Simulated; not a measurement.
# Optical spectrum of CaH2S2 (model structure), level by level, part 2 of 2

Aim: to see which settings the spectrum of CaH2S2 (model structure) depends on, and what each costs. The cell was made here by substitution or stacking, whether or not such a phase is known.

DFT, PBE, plane-wave PAW, default files, scalar-relativistic, independent-particle optical response without local fields.

So far. Step 4 (Functional LDA): The static polarisability goes from 1.29 to 1.39 Å, the least direct gap goes from 3.83 to 3.74 eV, the onset goes from 3.85 to 3.74 eV and the strongest peak goes from 7.01 to 6.91 eV, at about the same cost.

## 5. Uniaxial strain, x -2.0 %

How does the response follow a deformation of the cell?

This step: DFT, PBE, plane-wave PAW, default files, scalar-relativistic, independent-particle optical response without local fields.

Contents of input.yaml:

```yaml
crystal:
  lattice:
    - [4.3301552728, -0.0148848016, 0.0]
    - [2.2021183486, 3.8045124692, 0.0]
    - [0.0, 0.0, 20.32]
  atoms:
    - { symbol: Ca, position: [0.2951739855, 0.3662493745, 0.5] }
    - { symbol: S, position: [-0.0370401479, 0.0340846297, 0.5645893354] }
    - { symbol: S, position: [0.6273387303, 0.6984635079, 0.4354106646] }
    - { symbol: H, position: [0.9612547189, 0.0327527468, 0.6309929838] }
    - { symbol: H, position: [0.6286706132, 0.7001686411, 0.3690070162] }
kpoints:
  mp_grid: { grid: [7, 7, 1] }
scf:
  occupations: { method: fixed }
hamiltonian:
  xc: pbe
  pseudopotentials: { kind: paw }
output:
  optics:
    e_range: [0, 15]
    de: 0.05
    sigma: 0.1
    nscf_kmesh: { grid: [10, 10, 1] }
    bands: { spectra_wanted_up_to: 15 }
```

Launch:

```sh
$ dft run input.yaml --threads 4 --pin off --max-ram 8192MiB --backend cpu --events-out ev --progress --plain --runs-dir out
```

Numbers of over 12 decimals in the logs are rounded to 6 here.

What it wrote:

```text
[...]
Crystal: 5 atoms, lattice volume = 335.420 Å³
Basis set: ecut = 420 eV, 6581 PW (Γ)
Bands: 17, of which v1, the nominal top of the filled ones, is band 12 counted from 1 (11 counted from 0)
[...]
k-points: 25 of 49 (time reversal used)
[...]
SCF 1 converged in 10 iterations: F = -3657.248065 eV  dr2 = 1.10e-12
[...]
SCF converged after 10 iterations
Free energy (F): -3657.248065 eV
[...]
Fermi energy:    -2.983147 eV
[...]
(head of the table of spectra)
# eps_inf(xx yy zz) = 1.807159 1.808524 1.781103
# eps_inf_bands = all
# eps_inf_summed_bands(xx yy zz) = 1.801835 1.803186 1.777678
# eps_inf_completed(xx yy zz) = 1.807159 1.808524 1.781103
# k_sum = mesh_cells
# eps2_relative_error = 0.0010
# eps_inf_relative_error = 0.0043
# f_sum_n_eff(xx yy zz) = 18.249056 18.245449 18.875562 of n_electrons = 24.000000
# f_sum_n_eff_momentum_only(xx yy zz) = 20.972392 20.971434 21.890491
# n_bands = 75
# n_bands_set_by = photon_energy
# valid_up_to_ev = 18.709870
# evaluated_top_ev = 61.500000
# all_electron_strengths = true
# band_completion = completed
# lanczos_steps = 6
# wanted_up_to_ev = 15.000000
# change_inside_cells = 0.0003 (estimated)
```

It took 47 s on 4 threads of Intel Xeon Platinum 8375C at 2.90GHz (Ice Lake), shared host; peak memory 2 GiB.

Numbers from this step:

* static polarisability along x: 1.305 Å
* onset (0.5 % absorbance, or the direct gap if higher): 3.836 eV
* strongest absorbance peak: 7.093 eV
* peak absorbance: 12.64 %
* least direct gap on the mesh: 3.807 eV
* bands summed: 75
* spectra valid up to: 18.71 eV
* program's estimate of the k-sum error in Im epsilon: 0.1 %
* electrons in the f-sum: 18.25

The atoms keep their fractional positions in the strained cell; they aren't relaxed.

The absorbance of the free sheet, E ∥ x has structure finer than the step of the table below, so its rows give means over 0.5 eV, whole bins alone (the curve runs from 0 to 15 eV). Peaks (eV: height): base run 5.75: 9.81, 7.00: 12.6, 7.55: 10.7, 8.30: 8.45, 9.45: 9.02, 10.25: 8.33, 13.20: 8.10; uniaxial strain, x -2.0 % 5.75: 9.80, 7.10: 12.6, 7.65: 10.3, 8.15: 9.51, 9.65: 9.46, 10.40: 9.07, 13.35: 7.82.

The runs together, line E ∥ x. The absorbance of the free sheet, E ∥ x by photon energy; means over each step:

```
photon energy (eV)  base run (%)  uniaxial strain, x -2.0 % (%)
               3.0             0                              0
               3.5       0.00533                         0.0139
               4.0         0.676                          0.535
               4.5          4.07                           4.49
               5.0          6.28                           6.05
               5.5          6.99                           6.65
               6.0          5.99                           6.05
               6.5          7.16                           6.27
               7.0          10.5                           10.8
               7.5          8.85                           8.96
               8.0          7.83                           8.67
               8.5          6.25                           7.29
               9.0          5.96                           5.11
               9.5          8.30                           8.88
              10.0          6.47                           6.75
              10.5          6.41                           7.21
              11.0          5.87                           5.92
              11.5          5.03                           5.33
              12.0          5.40                           5.63
              12.5          5.77                           5.29
              13.0          7.20                           6.83
              13.5          6.48                           7.07
              14.0          5.45                           5.46
              14.5          4.11                           4.31
```

The static polarisability goes from 1.29 to 1.31 Å, the least direct gap goes from 3.83 to 3.81 eV, the onset goes from 3.85 to 3.84 eV and the strongest peak goes from 7.01 to 7.09 eV, at 1.6 times the base run's time.

## 6. The ladder

Times are for 4 threads of Intel Xeon Platinum 8375C at 2.90GHz (Ice Lake), shared host. Results by setting:

```
no.                        run  static polarisability along x (Å)  onset (0.5 % absorbance, or the direct gap if higher) (eV)  strongest absorbance peak (eV)  least direct gap on the mesh (eV)  time  memory (GiB)
  1                   spectrum                              1.292                                                       3.854                           7.011                              3.834  29 s           1.6
  2             functional LDA                              1.391                                                       3.736                           6.908                              3.736  29 s           1.6
  3  uniaxial strain, x -2.0 %                              1.305                                                       3.836                           7.093                              3.807  47 s           2.0
```

## 7. What came out

```yaml
static_polarisability_along_x: 1.29 Å
onset_0p5_absorbance_or_the_direct_gap_if_higher: 3.85 eV
strongest_absorbance_peak: 7.01 eV
peak_absorbance: 12.6 %
```

What this shows: The static polarisability moves most in “functional LDA” (+8 %) and “uniaxial strain, x -2.0 %” (+1 %). In the base run the highest peak of the absorbance is 12.6 % of normally incident light, at 7.01 eV (E ∥ x, up to 15 eV). Across the runs of step 6 the static polarisability along x runs from 1.29 Å (spectrum) to 1.39 Å (functional LDA), while the wall time spans a factor of 1.6. Excitons and phonon-assisted transitions are missing, and so are local fields; PBE gaps are as a rule too small, which pulls the onset down and the polarisability up. In the base run ε includes the program's bounded estimate of what the bands above those summed add. In the base run the cell is 20.3 Å high, and the in-plane polarisability is (ε − 1) times that height over 4π; a run in another cell uses its own height.

[Logs are printed without paths, hosts, clocks, repeated set-up lines and the standing remarks that a program may print on its own settings, such as how far it seeks lower states.]

[Hosts, paths, dates, database ids (printed as entryN), source tags and the programs' standing remarks are cut or masked in the printed files.]
